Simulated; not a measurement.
## Ga_i (6-fold void) (+3) in a 72-atom cell of AlGaN2 (P3m1)

One charge state (+3) of a self-interstitial in AlGaN2 (P3m1), run in a cell of 72 host atoms with 1 Ga put in.

Calculated with an electronic-structure code; plane-wave PAW DFT, PBEsol; relaxation and single points of a defect supercell at fixed charge in a uniform background.

## (1) The structure

The cell holds 73 atoms: 18 Al, 19 Ga and 36 N. Cell: a = 9.440 Å, b = 9.440 Å, c = 10.193 Å, α = 90.0°, β = 90.0°, γ = 120.0°. It derives from AlGaN2 (space group P3m1). Nearest the centre at fractional (0.111, 0.222, 0.152): Ga73 at 0.00 Å, N51 at 2.06 Å, N3 at 2.06 Å, N11 at 2.06 Å, Ga50 at 2.07 Å, Ga2 at 2.07 Å, Ga10 at 2.07 Å, Al5 at 2.39 Å. The cell carries charge +3.

Structure file:

```xyz
73
Lattice="9.4401 0.0000 0.0000 -4.7200 8.1753 0.0000 0.0000 0.0000 10.1926" Properties=species:S:1:pos:R:3 pbc="T T T"
Al    0.0000    0.0000    5.0939
Ga    1.5733    0.9084    2.5339
N     1.5733    0.9084    0.5736
N     0.0000    0.0000    3.1959
Al    0.0000    0.0000   10.1902
Ga    1.5733    0.9084    7.6302
N     1.5733    0.9084    5.6700
N     0.0000    0.0000    8.2923
Al   -1.5733    2.7251    5.0939
Ga    0.0000    3.6335    2.5339
N     0.0000    3.6335    0.5736
N    -1.5733    2.7251    3.1959
Al   -1.5733    2.7251   10.1902
Ga    0.0000    3.6335    7.6302
N     0.0000    3.6335    5.6700
N    -1.5733    2.7251    8.2923
Al   -3.1467    5.4502    5.0939
Ga   -1.5733    6.3586    2.5339
N    -1.5733    6.3586    0.5736
N    -3.1467    5.4502    3.1959
Al   -3.1467    5.4502   10.1902
Ga   -1.5733    6.3586    7.6302
N    -1.5733    6.3586    5.6700
N    -3.1467    5.4502    8.2923
Al    3.1467    0.0000    5.0939
Ga    4.7200    0.9084    2.5339
N     4.7200    0.9084    0.5736
N     3.1467    0.0000    3.1959
Al    3.1467    0.0000   10.1902
Ga    4.7200    0.9084    7.6302
N     4.7200    0.9084    5.6700
N     3.1467    0.0000    8.2923
Al    1.5733    2.7251    5.0939
Ga    3.1467    3.6335    2.5339
N     3.1467    3.6335    0.5736
N     1.5733    2.7251    3.1959
Al    1.5733    2.7251   10.1902
Ga    3.1467    3.6335    7.6302
N     3.1467    3.6335    5.6700
N     1.5733    2.7251    8.2923
Al    0.0000    5.4502    5.0939
Ga    1.5733    6.3586    2.5339
N     1.5733    6.3586    0.5736
N     0.0000    5.4502    3.1959
Al    0.0000    5.4502   10.1902
Ga    1.5733    6.3586    7.6302
N     1.5733    6.3586    5.6700
N     0.0000    5.4502    8.2923
Al    6.2934    0.0000    5.0939
Ga    7.8667    0.9084    2.5339
N     7.8667    0.9084    0.5736
N     6.2934    0.0000    3.1959
Al    6.2934    0.0000   10.1902
Ga    7.8667    0.9084    7.6302
N     7.8667    0.9084    5.6700
N     6.2934    0.0000    8.2923
Al    4.7200    2.7251    5.0939
Ga    6.2934    3.6335    2.5339
N     6.2934    3.6335    0.5736
N     4.7200    2.7251    3.1959
Al    4.7200    2.7251   10.1902
Ga    6.2934    3.6335    7.6302
N     6.2934    3.6335    5.6700
N     4.7200    2.7251    8.2923
Al    3.1467    5.4502    5.0939
Ga    4.7200    6.3586    2.5339
N     4.7200    6.3586    0.5736
N     3.1467    5.4502    3.1959
Al    3.1467    5.4502   10.1902
Ga    4.7200    6.3586    7.6302
N     4.7200    6.3586    5.6700
N     3.1467    5.4502    8.2923
Ga    0.0000    1.8167    1.5518
```

The host's dielectric constants go in as inputs: (5.11, 5.11, 5.28) for the electrons alone, (9.11, 9.11, 10.27) with the ions, from a response run on this crystal (DFPT, PBEsol) at that run's own cell.

The cell's shortest repeat is 9.4 Å.

## (2) Relaxing the atoms, PBEsol

Each atom starts 0.05 Å or so off its site in a random direction: a symmetric start keeps its symmetry, and would miss off-centre moves and Jahn–Teller distortions. Forces are taken at one point at (¼, ¼, ¼). The cell holds 3 electrons fewer than the neutral one, with a uniform background that keeps it neutral on the whole.

File qp3.relax/input.yaml:

```yaml
crystal:
  lattice:
    - [3.14668549, 0.0, 0.0]
    - [-1.57334275, 2.72510957, 0.0]
    - [0.0, 0.0, 5.09631801]
  atoms:
    - { symbol: Al, position: [0.0, 0.0, 0.99952902] }
    - { symbol: Ga, position: [0.66666667, 0.33333333, 0.4972043] }
    - { symbol: "N", position: [0.66666667, 0.33333333, 0.11255905] }
    - { symbol: "N", position: [0.0, 0.0, 0.62710764] }
  supercell: [3, 3, 2]
  defects:
    - { interstitial: { symbol: Ga, position: [0.111111, 0.222222, 0.152244] } }
total_charge: 3
basis:
  ecutwfc: 420
  xc_grid: 2
hamiltonian:
  xc: pbesol
kpoints:
  mp_grid: { grid: [1, 1, 1], shift: [0.25, 0.25, 0.25] }
scf:
  occupations: { method: fixed }
  max_iter: 80
output:
  forces: true
  charged_corrections: { epsilon: [5.11, 5.11, 5.28], static_epsilon: [9.11, 9.11, 10.27] }
relax:
  f_tol: 0.02
  max_steps: 80
  random_displacement: { amplitude: 0.05, seed: 459 }
checkpoint:
  write: "../qp3.relax.run"
  compress: false
  write_wavefunctions: true
  write_every: 100000
```

The run is started by

```bash
dft run input.yaml --threads 4 --pin off --max-ram 7536MiB --backend cpu --events-out ev --progress --plain --runs-dir out
```

Numbers of over 12 decimals in the logs are rounded to 6 here.

The log of the run:

```text
[... repeated set-up lines and file paths are left out, and long positions are rounded to six places ...]
Engine: dft, aarch64-unknown-linux-gnu
Pseudopotentials: kind: paw
Pseudopotential: Al, paw, valence charge 3, recommended cutoff 420 eV (normal), Al.paw
Pseudopotential: Ga, paw, valence charge 13, recommended cutoff 420 eV (normal), Ga.paw
Pseudopotential: N, paw, valence charge 5, recommended cutoff 420 eV (normal), N.paw
Functional definition: PBEsol
  exchange = pbesol_x
  correlation = pbesol_c
Crystal: 73 atoms, lattice volume = 786.622 Å³
Basis set: ecut = 420 eV, 15335 PW (Γ), exchange–correlation on 128×128×144 points (8 copies of the dense FFT grid, shifted against one another)
Bands: 312, of which v1, the nominal top of the filled ones, is band 239 counted from 1 (238 counted from 0)
Symmetry: 1 space group operations
k-points: 1
Non-local potential: Al, projectors of the file, l = 0: 2, l = 1: 2, l = 2: 1
Non-local potential: Ga, projectors of the file, l = 0: 2, l = 1: 2, l = 2: 3, l = 3: 1
Non-local potential: N, projectors of the file, l = 0: 2, l = 1: 2, l = 2: 1
PAW form: soft (Blöchl's): semilocal exchange-correlation on the pseudo side does not see the compensation charge
PAW frozen core: Al, regenerated for the run's functional, and the local potential with it (the file was generated under x = pbe(κ = 0.804, μ = 0.219515), c = pbe(β = 0.066725))
PAW frozen core: Ga, regenerated for the run's functional, and the local potential with it (the file was generated under x = pbe(κ = 0.804, μ = 0.219515), c = pbe(β = 0.066725))
PAW frozen core: N, regenerated for the run's functional, and the local potential with it (the file was generated under x = pbe(κ = 0.804, μ = 0.219515), c = pbe(β = 0.066725))
PAW one-centre angular grid: Al, 110 points (default); XC on 64 Gauss nodes
PAW one-centre angular grid: Ga, 590 points (default); XC on 64 Gauss nodes
PAW one-centre angular grid: N, 110 points (default); XC on 64 Gauss nodes
Initial density: superposition of atomic densities (neutral atoms scaled as one to the charged cell's electrons: chi_scale 0, normalization atom), corrected by the library's trained network
Initial wavefunctions: pseudopotential atomic-orbital guess
Functional: x = pbesol(κ = 0.804, μ = 0.123457), c = pbesol(β = 0.046)
SCF iter   1: F=—  HF=-94281.672482 eV  |F-HF|=—  |Δ(HF+E_count)|=         —  Δρ=2.29e-2  dr2=4.73e0  ethr=1.77e-3  ⟨swp⟩=5.0  Hψ=1028  notcnv=0  defer=70
preconditioner: auto → Resta (q_TF=auto, 2.511 Å⁻¹)  ε∞=4.2  [insulator: Δε(μ)=1.385 eV  Ē_g=16.108 eV  n_scr=212 (ndim 8)  ℏωp=28.9 eV  f_vac=0.000  ε∞_Penn≈4.2]
SCF iter   2: F=—  HF=-94280.237737 eV  |F-HF|=—  |Δ(HF+E_count)|=    1.43e0  Δρ=7.87e-3  dr2=6.85e-1  ethr=9.90e-4  ⟨swp⟩=2.0  Hψ=511  notcnv=0  defer=70
SCF iter   3: F=—  HF=-94279.945763 eV  |F-HF|=—  |Δ(HF+E_count)|=   2.92e-1  Δρ=3.72e-3  dr2=1.56e-1  ethr=1.43e-4  ⟨swp⟩=3.0  Hψ=480  notcnv=0  defer=71
SCF iter   4: F=—  HF=-94279.897714 eV  |F-HF|=—  |Δ(HF+E_count)|=   4.80e-2  Δρ=1.29e-3  dr2=1.49e-2  ethr=3.26e-5  ⟨swp⟩=3.0  Hψ=562  notcnv=0  defer=71
SCF iter   5: F=—  HF=-94279.898824 eV  |F-HF|=—  |Δ(HF+E_count)|=   1.11e-3  Δρ=6.00e-4  dr2=2.69e-3  ethr=3.11e-6  ⟨swp⟩=2.0  Hψ=484  notcnv=0  defer=71
SCF iter   6: F=—  HF=-94279.897489 eV  |F-HF|=—  |Δ(HF+E_count)|=   1.34e-3  Δρ=1.61e-4  dr2=2.88e-4  ethr=5.62e-7  ⟨swp⟩=2.0  Hψ=484  notcnv=0  defer=71
SCF iter   7: F=—  HF=-94279.897435 eV  |F-HF|=—  |Δ(HF+E_count)|=   5.35e-5  Δρ=7.43e-5  dr2=4.84e-5  ethr=6.03e-8  ⟨swp⟩=2.0  Hψ=482  notcnv=0  defer=71
SCF iter   8: F=-94279.897431 eV  HF=-94279.897433 eV  |F-HF|=1.85e-6  |Δ(HF+E_count)|=   2.13e-6  Δρ=3.29e-5  dr2=9.20e-6  ethr=2.09e-9  ⟨swp⟩=4.0  Hψ=1031  notcnv=0
SCF 1 converged in 8 iterations: F = -94279.897431 eV  dr2 = 9.20e-6
  greatest PAW one-centre occupation: 0.997 electrons in one spin orbital (limit 2), on the Ga atom at site 72 (counted from 0), in its partial waves of l = 2
relax step   1: F+E_penalty+E_count = -94279.89743111 eV  Δ(F+E_penalty+E_count) = +0.000e0 eV  max|allowed force component| = 8.644e0 eV/Å  Δτ_max = 0.0000 Å  (8 SCF iters, dr2 threshold 1.00e-5 eV, accepted)
[... the SCF cycles and remarks between the steps are left out from here to the last step ...]
relax step   2: F+E_penalty+E_count = -94285.85396812 eV  Δ(F+E_penalty+E_count) = -5.957e0 eV  max|allowed force component| = 3.005e0 eV/Å  Δτ_max = 0.1902 Å  (7 SCF iters, dr2 threshold 1.00e-4 eV, accepted)
relax step   3: F+E_penalty+E_count = -94287.69666754 eV  Δ(F+E_penalty+E_count) = -1.843e0 eV  max|allowed force component| = 7.211e-1 eV/Å  Δτ_max = 0.1466 Å  (7 SCF iters, dr2 threshold 1.00e-4 eV, accepted)
relax step   4: F+E_penalty+E_count = -94287.75819760 eV  Δ(F+E_penalty+E_count) = -6.153e-2 eV  max|allowed force component| = 7.134e-1 eV/Å  Δτ_max = 0.0847 Å  (6 SCF iters, dr2 threshold 3.25e-5 eV, accepted)
relax step   5: F+E_penalty+E_count = -94287.76430426 eV  Δ(F+E_penalty+E_count) = -6.107e-3 eV  max|allowed force component| = 2.955e-1 eV/Å  Δτ_max = 0.1093 Å  (6 SCF iters, dr2 threshold 3.18e-5 eV, accepted)
relax step   6: F+E_penalty+E_count = -94287.80575859 eV  Δ(F+E_penalty+E_count) = -4.145e-2 eV  max|allowed force component| = 4.412e-2 eV/Å  Δτ_max = 0.0647 Å  (6 SCF iters, dr2 threshold 1.50e-5 eV, accepted)
relax step   7: F+E_penalty+E_count = -94287.80496801 eV  Δ(F+E_penalty+E_count) = +7.906e-4 eV  max|allowed force component| = 4.270e-2 eV/Å  Δτ_max = 0.0105 Å  (7 SCF iters, rejected (line search))
SCF iter   1: F=—  HF=-94287.807316 eV  |F-HF|=—  |Δ(HF+E_count)|=         —  Δρ=8.02e-4  dr2=2.40e-3  ethr=5.23e-6  ⟨swp⟩=5.0  Hψ=627  notcnv=0  defer=71
SCF iter   2: F=—  HF=-94287.806664 eV  |F-HF|=—  |Δ(HF+E_count)|=   6.52e-4  Δρ=4.02e-4  dr2=6.46e-4  ethr=5.02e-7  ⟨swp⟩=2.0  Hψ=559  notcnv=0  defer=71
SCF iter   3: F=—  HF=-94287.806505 eV  |F-HF|=—  |Δ(HF+E_count)|=   1.59e-4  Δρ=9.98e-5  dr2=8.48e-5  ethr=1.35e-7  ⟨swp⟩=2.0  Hψ=483  notcnv=0  defer=69
SCF iter   4: F=—  HF=-94287.806474 eV  |F-HF|=—  |Δ(HF+E_count)|=   3.03e-5  Δρ=3.23e-5  dr2=6.61e-6  ethr=1.77e-8  ⟨swp⟩=2.0  Hψ=482  notcnv=0  defer=69
SCF iter   5: F=—  HF=-94287.806474 eV  |F-HF|=—  |Δ(HF+E_count)|=   6.65e-7  Δρ=9.68e-6  dr2=7.89e-7  ethr=1.38e-9  ⟨swp⟩=3.0  Hψ=482  notcnv=0  defer=69
SCF iter   6: F=-94287.806474 eV  HF=-94287.806474 eV  |F-HF|=1.09e-9  |Δ(HF+E_count)|=   1.61e-7  Δρ=2.44e-6  dr2=4.33e-8  ethr=2.09e-11  ⟨swp⟩=2.0  Hψ=1034  notcnv=0
SCF 8 converged in 6 iterations: F = -94287.806474 eV  dr2 = 4.33e-8
relax step   8: F+E_penalty+E_count = -94287.80647357 eV  Δ(F+E_penalty+E_count) = -7.150e-4 eV  max|allowed force component| = 1.428e-2 eV/Å  Δτ_max = 0.0036 Å  (6 SCF iters, accepted)
NSCF: frozen V_eff on 1 k-points
the band table was solved once a step of the walk had ended and its energy, with any forces and stress, was formed, with the checks that follow a solve (1361 applications of the Hamiltonian). They found nothing against the state; [...]
SCF converged after 6 iterations
Free energy (F): -94287.806474 eV
Harris-Foulkes:  -94287.806474 eV  (|F-HF|=1.09e-9)
Internal energy: -94287.806474 eV  (E = F + TS)
E sigma→0 (E₀):  -94287.806474 eV
Fermi energy:    8.485403 eV
--- Per-component energies (eV) ---
  E_band       = 29.037017
  E_kinetic    = 7378.759837
  E_local      = -48231.234945  (includes V_loc(G=0)·N_el)
  E_nonlocal   = 9984.974221
  E_hartree    = 21983.141712
  E_xc         = -4155.894103
  E_vxc        = -4371.917385  (∫ρ·V_xc dr)
  E_paw        = -49714.522378  (= ΣΔE_a)
  E_vpaw       = -8697.831951  (= ΣTr[D̂ρ^β])
  E_aug_tail   = 0.002006  (compensation charges beyond the density's cutoff)
  E_ewald      = -31550.785462
  E_core_change = 17.752639  (= ΣΔE_core)
  E_smearing   = -0.000000  (= −TS)
  E_closure    = -0.000000  (closes the sum)
  E_deformation_potential = 53.999196  (in the stress; not in F)
  Σ components = -94287.806474   (vs F -94287.806474, Δ=0.00e0)
--- Forces (eV/Å), atoms counted from 1 ---
  atom   1  Al     0.00091332    -0.00038737     0.00453938
  atom   2  Ga     0.01427875    -0.00446703    -0.00035054
  atom   3  N     -0.00193232     0.00076902     0.00305384
  [... 1 atom left out ...]
  atom   5  Al     0.00017307     0.00031797    -0.00590585
  [... 4 atoms left out ...]
  atom  10  Ga     0.00056426    -0.00082025    -0.00021105
  atom  11  N      0.00070636    -0.00342653     0.00595323
  [... 1 atom left out ...]
  atom  13  Al    -0.00209408     0.00051167    -0.00486682
  [... 23 atoms left out ...]
  atom  37  Al     0.00179713    -0.00082235    -0.00635946
  [... 12 atoms left out ...]
  atom  50  Ga    -0.00061713    -0.00056840     0.00238578
  atom  51  N      0.00336366     0.00033145     0.00302590
  [... 21 atoms left out ...]
  atom  73  Ga    -0.00138574     0.00300499    -0.00235662
  max |Σ_I F_I| component: 1.49e-4 eV/Å
--- Charged-cell corrections in eV (Makov–Payne, q = +3.000 e, ε = [9.110, 9.110, 10.270]) ---
  F (periodic)     = -94287.806474  (uncorrected; the corrections below are reported, never added to it)
  E_corr1          = +2.112095  (monopole, q²α_M/2ε̄L, of the cell on which ε is isotropic)
  F Makov-Payne    = -94285.694379  (F + E_corr1; no measured alignment; for a localised charge, not one spread in a band: unchecked)
  no potential alignment in this run, which stands beside a crystal: run the host's input off dft write-host-input, and read the two finished runs by dft place-levels (neither reads a slab, a wire or a sheet, whose cell leaves a vacuum)
--- Band table (eV) ---
  k-point 0: bands = ["-7.3107", "-7.0631", "-7.0549", "-6.9641", [... 304 left out ...] "17.8646", "17.9410", "17.9549", "18.0814"]
--- Relaxed structure (8 steps of the walk, 7 accepted, 0 SCFs on fresh bases) ---
  F+E_penalty+E_count = -94287.80647357 eV   max|allowed force component| = 1.428e-2 eV/Å
  atoms:
    - { symbol: Al, position: [-0.000597, -0.001783, 0.503098] }
    - { symbol: Ga, position: [0.232784, 0.100239, 0.273651] }
    - { symbol: N, position: [0.218244, 0.114898, 0.057330] }
    [... 1 atom left out ...]
    - { symbol: Al, position: [-0.008383, -0.017637, 0.984837] }
    [... 4 atoms left out ...]
    - { symbol: Ga, position: [0.232573, 0.465476, 0.272600] }
    - { symbol: N, position: [0.218284, 0.434751, 0.057806] }
    [... 1 atom left out ...]
    - { symbol: Al, position: [-0.007952, 0.341106, 0.985210] }
    [... 23 atoms left out ...]
    - { symbol: Al, position: [0.350752, 0.341515, 0.984839] }
    [... 12 atoms left out ...]
    - { symbol: Ga, position: [0.867579, 0.100486, 0.272509] }
    - { symbol: N, position: [0.898368, 0.114844, 0.057798] }
    [... 21 atoms left out ...]
    - { symbol: Ga, position: [0.111854, 0.221250, 0.143343] }
```

It took 99 s on 4 threads of Arm Neoverse V1, shared host; peak memory 1.7 GiB.

Step by step:

```
step  energy less that of the first step (eV)  largest force component (eV/Å)
   1                                   0.0000                          8.6442
   2                                  -5.9565                          3.0052
   3                                  -7.7992                          0.7211
   4                                  -7.8608                          0.7134
   5                                  -7.8669                          0.2955
   6                                  -7.9083                          0.0441
   7                                  -7.9075                          0.0427
   8                                  -7.9090                          0.0143
```

Relaxation step 7 was tried and not accepted.

The atoms that moved most (Å, from the sites as typed, ahead of the random displacement, the mean shift of all atoms taken out):

```
atom      dx      dy      dz  length
 Ga2   0.147  -0.085   0.254   0.306
Ga10  -0.005   0.175   0.244   0.300
Ga50  -0.155  -0.083   0.243   0.300
Al37   0.122   0.070  -0.153   0.208
 Al5   0.000  -0.141  -0.153   0.208
Al13  -0.115   0.067  -0.149   0.200
 N52  -0.096  -0.056   0.062   0.127
 N44   0.000   0.111   0.062   0.127
```

The largest force component ends at 0.0143 eV/Å, within the tolerance of 0.02 eV/Å. The energy fell by 7.91 eV, counted from the randomly displaced start.

Neighbours of Ga73 at the end:

```
atom  distance (Å)
  N3         1.948
 N51         1.951
 N11         1.951
 Ga2         2.383
Ga50         2.392
Ga10         2.392
 N36         2.474
  N4         2.474
 N12         2.491
```

(Part 1 of 2 ends here.)

[Logs are printed without paths, hosts, clocks, repeated set-up lines and the standing remarks that a program may print on its own settings, such as how far it seeks lower states.]

[Hosts, paths, dates, database ids (printed as entryN), source tags and the programs' standing remarks are cut or masked in the printed files.]

[A defect's name tells the site on which it was built; relaxed atoms can leave that site.]

[For some hosts the program warned that the k-mesh of the response run may be too coarse for force constants and the static dielectric constant; such warnings are not shown here.]
